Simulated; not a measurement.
# Optical response of a layer of H2PdO2 (model structure), part 2 of 2

Wanted: the polarisability per area and the absorbance of a H2PdO2 (model structure) sheet. The structure is a model built here, which may or may not match a known phase.

DFT, PBE, plane-wave PAW, default files, scalar-relativistic, independent-particle optical response without local fields.

So far: Starting point; Relaxation.

## (3) Ground state and bands

The self-consistent density comes first; it also tells whether there is a gap, which decides the occupations and the need for a Drude term.

This step: DFT, PBE, plane-wave PAW, default files, scalar-relativistic, ground state.

The cell differs from the one that the last finished run ended in (c 32.132 → 18.510 Å).

File input.yaml:

```yaml
crystal:
  lattice:
    - [3.548302076, 0.2921703206, 0.0]
    - [2.0264373672, 2.9273473855, 0.0]
    - [0.0, 0.0, 18.51]
  atoms:
    - { symbol: Pd, position: [0.3281227414, 0.3403366586, 0.5] }
    - { symbol: O, position: [-0.1773281579, -0.165114777, 0.5740140189] }
    - { symbol: O, position: [0.833574177, 0.8457875579, 0.4259859811] }
    - { symbol: H, position: [0.683043013, -0.3047438265, 0.5948376215] }
    - { symbol: H, position: [0.9732032265, 0.985416387, 0.4051623785] }
kpoints:
  mp_grid: { grid: [10, 10, 1] }
  band_path:
    path:
      - [0.0, 0.0, 0.0]
      - [0.30586123, -0.30586123, 0.0]
      - [0.69413877, 0.30586123, 0.0]
      - [0.5, 0.5, 0.0]
      - [0.0, 0.0, 0.0]
    npoints: 15
scf:
  occupations: { method: fermi_dirac, width: 0.05 }
  n_extra_bands: 9
hamiltonian:
  xc: pbe
  pseudopotentials: { kind: paw }
output:
  forces: true
  stress: true
  populations: true
  write_bands: true
```

On the command line:

```bash
$ dft run input.yaml --threads 4 --pin off --max-ram 8192MiB --backend cpu --events-out ev --progress --plain --runs-dir out
```

Numbers of over 12 decimals in the logs are rounded to 6 here.

The log of the run:

```text
Warning: the atoms were moved onto the symmetric positions of the space group found under crystal.symmetry.tolerance 1.0e-5 (fractional; no operation is sought that the atoms, as they stand in a round, miss by more than twice it, and no atom is moved by as much as it), and the run uses the moved positions. Before a round's move an operation carried an atom to 1.57e-6 Å from where it should land, the largest such dist [...]
[...]
Crystal: 5 atoms, lattice volume = 181.306 Å³
Basis set: ecut = 420 eV, 3499 PW (Γ), exchange–correlation on 48×48×250 points (8 copies of the dense FFT grid, shifted against one another)
Bands: 25, of which v1, the nominal top of the filled ones, is band 16 counted from 1 (15 counted from 0)
Symmetry: 4 space group operations
[...]
k-points: 31 of 100
[...]
SCF iter   1: F=—  HF=-8137.852598 eV  |F-HF|=—  |Δ(HF+E_count)|=         —  Δρ=2.42e-3  dr2=9.01e-3  ethr=1.77e-3  ⟨swp⟩=6.1  Hψ=3968  notcnv=0  defer=20
[...]
SCF iter   8: F=-8137.850796 eV  HF=-8137.850796 eV  |F-HF|=8.34e-9  |Δ(HF+E_count)|=   3.06e-8  Δρ=2.32e-6  dr2=1.22e-8  ethr=3.13e-10  ⟨swp⟩=11.7  Hψ=3615  notcnv=0
SCF 1 converged in 8 iterations: F = -8137.850796 eV  dr2 = 1.22e-8
[...]
NSCF: frozen V_eff on 61 k-points
SCF converged after 8 iterations
Free energy (F): -8137.850796 eV
[...]
Internal energy: -8137.850795 eV  (E = F + TS)
E sigma→0 (E₀):  -8137.850796 eV
Entropy (-TS):   -0.000001 eV (-0.000 meV/atom)
Fermi energy:    -1.094599 eV
[...]
--- Forces (eV/Å), atoms counted from 1 ---
  atom   1  Pd     0.00000000     0.00000000     0.00000000
  atom   2  O     -0.00104446    -0.00060319     0.00153274
  atom   3  O      0.00104446     0.00060319    -0.00153274
  atom   4  H      0.00086087     0.00049717    -0.00083471
  atom   5  H     -0.00086087    -0.00049717     0.00083471
  max |Σ_I F_I| component: 1.08e-19 eV/Å
--- Stress (GPa, compression-positive) ---
        0.007659       0.006061       0.000189
        0.006061       0.000664       0.000109
        0.000190       0.000110       0.001915
  P = ⅓ Tr σ = 0.0034 GPa (0.034 kbar)
--- Band table (eV; the first three rows and the last of 31) ---
  k-point 0: bands = [... 12 lower, -4.1021, -3.3209, -3.2755, -2.4850, 0.3014, 1.0597, 1.9528, 3.1493, ... 5 higher]
  k-point 1: bands = [... 12 lower, -3.8871, -3.2125, -3.1787, -2.5118, 0.0146, 1.3498, 2.2924, 3.3388, ... 5 higher]
  k-point 2: bands = [... 12 lower, -3.5017, -3.1241, -3.0577, -2.5562, -0.3759, 2.0786, 2.9973, 3.8847, ... 5 higher]
  k-point 30: bands = [... 12 lower, -3.6332, -2.8538, -2.5396, -1.6213, 0.2626, 2.8376, 4.7291, 4.8073, ... 5 higher]
--- Löwdin populations: 5 sites ---
  site symbol       q [e]
     0     Pd     16.7592
     1      O      6.8231
     2      O      6.8231
     3      H      0.6113
     4      H      0.6113
  spilling = 0.011628 (of n_electrons = 32.000000)
```

Elapsed: 2.1 s, on 4 threads of Intel Xeon 6975P-C (Granite Rapids), shared host; peak memory 0.67 GiB.

Read-outs, printed or worked out from the files:

* free energy: -8137.8508 eV
* Fermi energy: -1.095 eV
* gap by band count: 1.128 eV
* electrons: 32
* symmetry operations: 4
* gap on the path: 1.109 eV
* least direct gap on the path: 1.646 eV

There is a gap, 1.11 eV on the path, so no carriers' term is needed.

The electronic bands at the labelled points (eV, zero at the Fermi level; v1 is the highest filled band, c1 the lowest empty one):

```csv
point,v4,v3,v2,v1,c1,c2,c3,c4
Γ,-3.01,-2.23,-2.18,-1.39,1.40,2.15,3.05,4.24
0.53 of the way,-2.30,-2.16,-1.89,-1.51,0.63,4.21,4.90,5.82
X,-2.19,-1.81,-1.68,-1.07,0.91,5.70,6.84,7.60
0.53 of the way,-2.40,-2.03,-1.82,-1.04,0.95,4.70,6.86,7.71
A1,-2.19,-1.81,-1.68,-1.07,0.91,5.70,6.84,7.60
0.53 of the way,-2.04,-1.78,-1.44,-0.71,0.95,4.44,6.22,6.34
Y,-2.54,-1.76,-1.45,-0.53,1.36,3.93,5.82,5.90
0.47 of the way,-2.56,-1.95,-1.70,-1.19,1.37,3.18,4.25,5.01
Γ,-3.01,-2.23,-2.18,-1.39,1.40,2.15,3.05,4.24
```

## (4) Spectrum

The spectrum is a sum over vertical transitions between filled and empty bands at the fixed density, so many empty bands are needed.

This step: DFT, PBE, plane-wave PAW, default files, scalar-relativistic, independent-particle optical response without local fields.

input.yaml, the sections that differ from step 3:

```yaml
kpoints:
  mp_grid: { grid: [10, 10, 1] }
scf:
  occupations: { method: fixed }
output:
  optics:
    e_range: [0, 15]
    de: 0.05
    sigma: 0.1
    nscf_kmesh: { grid: [14, 14, 1] }
    bands: { spectra_wanted_up_to: 15 }
# crystal, hamiltonian: as in step 3
```

The log of the run:

```text
[...]
Crystal: 5 atoms, lattice volume = 181.306 Å³
Basis set: ecut = 420 eV, 3499 PW (Γ)
Bands: 21, of which v1, the nominal top of the filled ones, is band 16 counted from 1 (15 counted from 0)
Symmetry: 4 space group operations
[...]
k-points: 31 of 100
[...]
SCF iter   1: F=—  HF=-8137.852571 eV  |F-HF|=—  |Δ(HF+E_count)|=         —  Δρ=2.42e-3  dr2=8.98e-3  ethr=1.77e-3  ⟨swp⟩=5.0  Hψ=2814  notcnv=0  defer=92
[...]
SCF iter  10: F=-8137.850944 eV  HF=-8137.850944 eV  |F-HF|=1.82e-12  |Δ(HF+E_count)|=  6.18e-11  Δρ=2.73e-8  dr2=9.45e-13  ethr=1.00e-12  ⟨swp⟩=11.2  Hψ=2711  notcnv=0
SCF 1 converged in 10 iterations: F = -8137.850944 eV  dr2 = 9.45e-13
[...]
output.optics: what the bands over the 53 summed would add to eps1, eps2 and the energy-loss function is held between a lower and an upper bound (9 Lanczos steps). eps1, eps2 and their loss function (loss_summed_bands) are given on every row as the summed bands alone make them. Along an axis, on a row where the two bounds hold the loss function to about 1 % of the greater of itself and 0.5 % of |1/eps|, its cell (loss_completed) is given, with the completed eps1 and eps2 that it is formed of (a cell that is left empty reads nan in the table and null in the record). The two bounds hold it so along every axis on all 301 rows up to 15.000 eV. [rest of the remark cut]
SCF converged after 10 iterations
Free energy (F): -8137.850944 eV
[...]
Internal energy: -8137.850944 eV  (E = F + TS)
E sigma→0 (E₀):  -8137.850944 eV
Fermi energy:    -1.621316 eV
[...]
--- Band table (eV; the first three rows and the last of 31) ---
  k-point 0: bands = [... 12 lower, -4.1022, -3.3209, -3.2756, -2.4850, 0.3014, 1.0601, 1.9537, 3.1235, ... 1 higher]
  k-point 1: bands = [... 12 lower, -3.8871, -3.2126, -3.1788, -2.5119, 0.0146, 1.3503, 2.2933, 3.3139, ... 1 higher]
  k-point 2: bands = [... 12 lower, -3.5017, -3.1241, -3.0577, -2.5562, -0.3759, 2.0791, 2.9983, 3.8641, ... 1 higher]
  k-point 30: bands = [... 12 lower, -3.6332, -2.8539, -2.5396, -1.6213, 0.2626, 2.8375, 4.7296, 4.8076, ... 1 higher]
```

Wall time 14 s (4 threads); peak memory 1.3 GiB; 51 s of CPU time.

Read-outs, printed or worked out from the files:

```
static polarisability along x                         : 1.399 Å
onset (0.5 % absorbance, or the direct gap if higher) : 2.550 eV
strongest absorbance peak                             : 4.654 eV
peak absorbance                                       : 12.46 %
least direct gap on the mesh                          : 1.662 eV
bands summed                                          : 53
spectra valid up to                                   : 20.47 eV
program's estimate of the k-sum error in Im epsilon   : 0.15 %
electrons in the f-sum                                : 12.94
```

The absorbance of the free sheet has structure finer than the step of the table below, so its rows give means over 0.5 eV, whole bins alone (the curve runs from 0 to 15 eV). Peaks (eV: height): E ∥ x 4.65: 12.5, 5.75: 12.2, 10.00: 5.73; E ∥ y 4.65: 19.7, 5.75: 12.8, 6.25: 7.77, 14.25: 6.90.

The absorbance of the free sheet by photon energy; means over each step:

```csv
photon energy (eV),E ∥ x (%),E ∥ y (%)
1.0,0,0
1.5,0.00236,0.00138
2.0,0.0152,0.0231
2.5,0.364,1.02
3.0,0.246,0.698
3.5,0.0383,0.0940
4.0,0.182,0.357
4.5,7.39,12.4
5.0,7.94,11.6
5.5,8.59,7.70
6.0,7.30,7.38
6.5,4.79,6.18
7.0,3.28,4.43
7.5,2.21,3.18
8.0,1.77,2.14
8.5,2.99,2.65
9.0,3.45,3.25
9.5,4.21,3.43
10.0,4.97,3.71
10.5,4.13,3.08
11.0,4.56,3.29
11.5,4.96,3.64
12.0,6.29,5.04
12.5,6.44,5.08
13.0,6.80,5.69
13.5,6.91,5.66
14.0,7.28,6.24
14.5,7.17,6.18
```

The Im polarisability per area has structure finer than the step of the table below, so its rows give means over 0.5 eV, whole bins alone (the curve runs from 0 to 15 eV). Peaks (eV: height): E ∥ x 4.65: 4.84, 5.75: 3.80, 12.80: 1.01; E ∥ y 2.65: 1.28, 4.65: 8.41, 5.75: 4.05.

Im polarisability per area against photon energy; means over each step:

```csv
photon energy (eV),E ∥ x (Å),E ∥ y (Å)
1.0,0,0
1.5,0.00222,0.00129
2.0,0.0115,0.0176
2.5,0.222,0.626
3.0,0.134,0.381
3.5,0.0173,0.0427
4.0,0.0699,0.138
4.5,2.82,5.08
5.0,2.73,4.24
5.5,2.69,2.39
6.0,2.09,2.12
6.5,1.22,1.60
7.0,0.763,1.04
7.5,0.474,0.689
8.0,0.354,0.430
8.5,0.568,0.502
9.0,0.623,0.585
9.5,0.727,0.589
10.0,0.822,0.605
10.5,0.644,0.476
11.0,0.682,0.485
11.5,0.712,0.515
12.0,0.879,0.695
12.5,0.866,0.673
13.0,0.883,0.729
13.5,0.864,0.698
14.0,0.882,0.748
14.5,0.838,0.715
```

Re polarisability per area against photon energy:

```csv
photon energy (eV),E ∥ x (Å),E ∥ y (Å)
0.0,1.40,1.70
0.5,1.41,1.72
1.0,1.44,1.76
1.5,1.50,1.87
2.0,1.60,2.06
2.5,1.89,2.79
3.0,1.60,1.68
3.5,2.00,2.44
4.0,2.73,3.67
4.5,4.77,6.28
5.0,0.728,-1.10
5.5,1.11,0.499
6.0,-0.762,-0.872
6.5,-0.481,-0.819
7.0,-0.335,-0.638
7.5,-0.0348,-0.474
8.0,0.228,-0.254
8.5,0.539,0.0569
9.0,0.512,0.189
9.5,0.480,0.0806
10.0,0.313,0.0819
10.5,0.364,0.220
11.0,0.387,0.201
11.5,0.496,0.356
12.0,0.438,0.307
12.5,0.349,0.282
13.0,0.152,0.166
13.5,0.214,0.176
14.0,0.125,0.141
14.5,-0.0456,0.0133
15.0,0.0115,0.0214
```

## (5) Static response with local fields

Perturbation theory gives the static response with local fields and the functional's kernel, and it needs no empty bands.

This step: DFT, PBE, plane-wave PAW, default files, scalar-relativistic, static field response by perturbation theory with local fields.

input.yaml, as its differences from that of step 4:

```diff
@@ -11,2 +11,3 @@
     - { symbol: H, position: [0.9732032265, 0.985416387, 0.4051623785] }
+  periodic: [true, true, false]
 kpoints:
@@ -18,8 +19,2 @@
   pseudopotentials: { kind: paw }
-output:
-  optics:
-    e_range: [0, 15]
-    de: 0.05
-    sigma: 0.1
-    nscf_kmesh: { grid: [14, 14, 1] }
-    bands: { spectra_wanted_up_to: 15 }
+dielectric: {}
```

The log of the run:

```text
[...]
Warning: crystal.symmetry: narrowed to the stabiliser of the run's FFT grids — unitary ops 4 → 1. A dielectric: run reduces its k-points by its symmetry operations and, unless it solves one direction alone, fills in the field directions that it does not solve by them, which is exact only for operations that map its FFT grids onto themselves: under any other, a row that it fills in would bear another direction's share of the grids' error, or an atom's Born charges a like atom's. Excluded: 3 operations. The run can therefore solve more perturbations, solve them on more k-points, or both, and cost more. [rest of the remark cut]
[...]
Crystal: 5 atoms, lattice volume = 301.901 Å³
Basis set: ecut = 420 eV, 5837 PW (Γ), exchange–correlation on 48×48×432 points (8 copies of the dense FFT grid, shifted against one another)
Bands: 21, of which v1, the nominal top of the filled ones, is band 16 counted from 1 (15 counted from 0)
Symmetry: 4 space group operations
k-points: 52 of 100 (irreducible under 1 space group operation, time reversal used)
[...]
SCF iter   1: F=—  HF=-8137.852077 eV  |F-HF|=—  |Δ(HF+E_count)|=         —  Δρ=1.90e-3  dr2=9.28e-3  ethr=1.77e-3  ⟨swp⟩=7.0  Hψ=5815  notcnv=0  defer=146
[...]
SCF iter   9: F=-8137.850834 eV  HF=-8137.850834 eV  |F-HF|=3.82e-11  |Δ(HF+E_count)|=   2.88e-9  Δρ=1.75e-7  dr2=4.59e-11  ethr=1.00e-12  ⟨swp⟩=18.4  Hψ=6518  notcnv=0
SCF 1 converged in 9 iterations: F = -8137.850834 eV  dr2 = 4.59e-11
[...]
DFPT response loops at Γ: preconditioner auto → none (the input reference at scf.mixing.eps_inf says where Resta's filter doesn't serve); β = 0.50; Broyden in place of MSR1
── the response to a field inside a basis, on 10×10×1 k-points: an SCF that follows is theirs, and a resumed run solves both again ──
Bands: 17, of which v1, the nominal top of the filled ones, is band 16 counted from 1 (15 counted from 0)
k-points: 50 of 100 (irreducible under 1 space group operation, time reversal used)
[...]
Eigensolver: Dense (50 Hₖ)
SCF iter   1: F=—  HF=-8137.849058 eV  |F-HF|=—  |Δ(HF+E_count)|=         —  Δρ=2.15e-4  dr2=2.60e-5  ethr=1.00e-1
[...]
SCF iter   5: F=-8137.849067 eV  HF=-8137.849067 eV  |F-HF|=5.66e-9  |Δ(HF+E_count)|=   3.27e-8  Δρ=2.65e-6  dr2=1.36e-8  ethr=3.40e-10
SCF 1 converged in 5 iterations: F = -8137.849067 eV  dr2 = 1.36e-8
[...]
SCF converged after 9 iterations
Free energy (F): -8137.850834 eV
[...]
Internal energy: -8137.850834 eV  (E = F + TS)
E sigma→0 (E₀):  -8137.850834 eV
Fermi energy:    -4.831240 eV
[...]
--- Band table (eV; the first three rows and the last of 52) ---
  k-point 0: bands = [... 12 lower, -7.3120, -6.5308, -6.4855, -5.6949, -2.9086, -2.1499, -1.2591 (-1.2591°), 0.0272, ... 1 higher]
  k-point 1: bands = [... 12 lower, -7.0970, -6.4225, -6.3886, -5.7217, -3.1953, -1.8597, -0.9205 (-0.9205°), 0.2142, ... 1 higher]
  k-point 2: bands = [... 12 lower, -6.7116, -6.3340, -6.2676, -5.7661, -3.5858, -1.1309 (-1.1308°), -0.2168 (-0.2168°), 0.7487, ... 1 higher]
  k-point 51: bands = [... 12 lower, -6.8431, -6.0638, -5.7495, -4.8312, -2.9473, -0.3723, 1.5190, 1.5979, ... 1 higher]
  ° read free of the cell's end (the report's vacuum.weakly_bound_levels)
--- Dielectric response (ions clamped): 3 representative field directions + reference, inside a basis on a mesh of 100 k-points (Σ response iterations 21) ---
  ε∞ (high-frequency dielectric tensor):
        1.496278    -0.126862    -0.002053
       -0.126862     1.642680    -0.001186
       -0.002053    -0.001186     1.122280
  α∞ (the layer's polarisability for a field applied outside it; Å, Gaussian; ε∞ is over the cell's 30.822 Å):
        1.217231    -0.311157    -0.005036
       -0.311157     1.576314    -0.002908
       -0.005036    -0.002908     0.299918
  Born effective charges Z* (e; rows j = field, columns β = displacement):
    site 0:
         1.04843   -1.19127   -0.13305
        -1.19127    2.42318   -0.07684
        -0.06079   -0.03511    0.36841
    site 1:
        -0.86523    0.50322   -0.00869
         0.50322   -1.44597   -0.00502
         0.01784    0.01030   -0.35555
    site 2:
        -0.86523    0.50322   -0.00869
         0.50322   -1.44597   -0.00502
         0.01784    0.01030   -0.35555
    site 3:
         0.34102    0.09241    0.07521
         0.09241    0.23437    0.04344
         0.01256    0.00725    0.17134
    site 4:
         0.34102    0.09241    0.07521
         0.09241    0.23437    0.04344
         0.01256    0.00725    0.17134
  Z* charge neutrality: 1.302e-3 e pre-enforcement
  solved inside a basis spanned on kpoints, on 10×10×1 k-points, its susceptibility summed on 14×14×1: ε∞ is read to err by 3.1e-3, Z* by 1.9e-2 e (field_mesh: kpoints solves on kpoints); Z* is corrected for what the basis lacks
```

Elapsed: 32 s, on 4 threads; peak memory 1.9 GiB; 2 min of CPU time.

Read-outs, printed or worked out from the files:

- static polarisability along x: 1.217 Å

Polarisability per area with local fields (Å):

```
 1.22 -0.31 -0.01
-0.31  1.58  0.00
-0.01  0.00  0.30
```

Diagonal elements. Born, by row:

```csv
atom,Z*xx (e),Z*yy (e),Z*zz (e)
Pd1,1.048,2.423,0.368
O2,-0.865,-1.446,-0.356
O3,-0.865,-1.446,-0.356
H4,0.341,0.234,0.171
H5,0.341,0.234,0.171
```

The principal values of the polarisability per area with local fields are 0.30, 1.04 and 1.76 Å.

## (6) What came out

```json
{"gap on the path": "1.11 eV", "least direct gap on the path": "1.65 eV", "static polarisability along x": "1.40 Å", "onset (0.5 % absorbance, or the direct gap if higher)": "2.55 eV", "strongest absorbance peak": "4.65 eV", "peak absorbance": "12.5 %", "static polarisability along x (static response with local fields)": "1.22 Å"}
```

**Reading.** At this level (PBE, independent particles) the H2PdO2 sheet has a static in-plane polarisability of 1.40 Å (1.22 Å with local fields) and absorbs 0.0 % of green light at normal incidence (E ∥ x). The gap is indirect (1.11 eV), so absorption without phonons can begin only at the direct gap of 1.65 eV. The absorbance passes 0.5 % only at 2.55 eV, 0.89 eV above the least direct gap: the lowest transitions are weak or forbidden for this polarisation, or few states take part. In the base run the highest peak of the absorbance is 12.5 % of normally incident light, at 4.65 eV (E ∥ x, up to 15 eV). With local fields and the functional's kernel the static response is 1.22 against 1.40 for independent particles (-13 %). In the base spectrum excitons and phonon-assisted transitions are missing, and so are local fields; PBE gaps are as a rule too small, which pulls the onset down and the polarisability up. In the base run ε includes the program's bounded estimate of what the bands above those summed add. In the base run the cell is 18.5 Å high, and the in-plane polarisability is (ε − 1) times that height over 4π; a run in another cell uses its own height.

[Logs are printed without paths, hosts, clocks, repeated set-up lines and the standing remarks that a program may print on its own settings, such as how far it seeks lower states.]

[Hosts, paths, dates, database ids (printed as entryN), source tags and the programs' standing remarks are cut or masked in the printed files.]
